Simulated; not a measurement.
# Direct or indirect: SiS2 sheet (P-4m2)

```xyz
3
Lattice="3.3841 0.0000 0.0000 0.0000 3.3841 0.0000 0.0000 0.0000 17.7100" Properties=species:S:1:pos:R:3 pbc="T T T"
S     0.0000    0.0000   10.2082
S     1.6920    1.6920    7.5018
Si    0.0000    1.6920    8.8550
```

Method: PBE, independent particles, without spin-orbit coupling, line width 0.1 eV (Gaussian). The band structure gives a fundamental gap of 1.69 eV. The spectrum of vertical transitions near the edge:

| E (eV) | absorbance (%), E ∥ xy |
| --- | --- |
| 1.20 | 0.00 |
| 1.38 | 0.00 |
| 1.56 | 0.00 |
| 1.74 | 0.00 |
| 1.92 | 0.00 |
| 2.10 | 0.00 |
| 2.28 | 0.07 |
| 2.46 | 0.27 |
| 2.64 | 0.24 |
| 2.82 | 0.25 |
| 3.00 | 0.19 |
| 3.18 | 0.15 |
| 3.36 | 0.13 |
| 3.54 | 0.13 |
| 3.72 | 0.16 |
| 3.90 | 0.26 |
| 4.08 | 1.36 |
| 4.26 | 1.35 |
| 4.44 | 1.21 |
| 4.62 | 1.57 |
| 4.80 | 7.19 |
| 4.98 | 9.85 |
| 5.16 | 14.06 |

(1) Is the gap direct or indirect, and about where do vertical transitions set in?

Answers

(1) Indirect, by the band path, whose least direct gap is 2.22 eV. The curves fit this: they stay near zero above 1.69 eV and rise only from about 2.2 eV, though a forbidden direct transition would look alike. Lines are broadened by 0.1 eV, which spreads the edge, and phonons, which would give weak absorption from the fundamental gap up, are left out. Along the first axis the transitions at the gap are weak, so the curve there climbs slowly.

Cells made by substitution are models, which may or may not match a known phase.

Measured cost of the runs behind these results (PBE, SiS2, 3 atoms, k-mesh 8×8×1, cutoff 420 eV), all on 4 threads of Intel Xeon Platinum 8259CL at 2.50GHz (Skylake/Cascade Lake), shared host:

| run | dense mesh | wall time |
| --- | --- | --- |
| cell relaxation | – | 7.6 s |
| SCF and bands | – | 3 s |
| SCF and optical response | 14×14×1 | 12 s |

[Logs are printed without paths, hosts, clocks, repeated set-up lines and the standing remarks that a program may print on its own settings, such as how far it seeks lower states.]
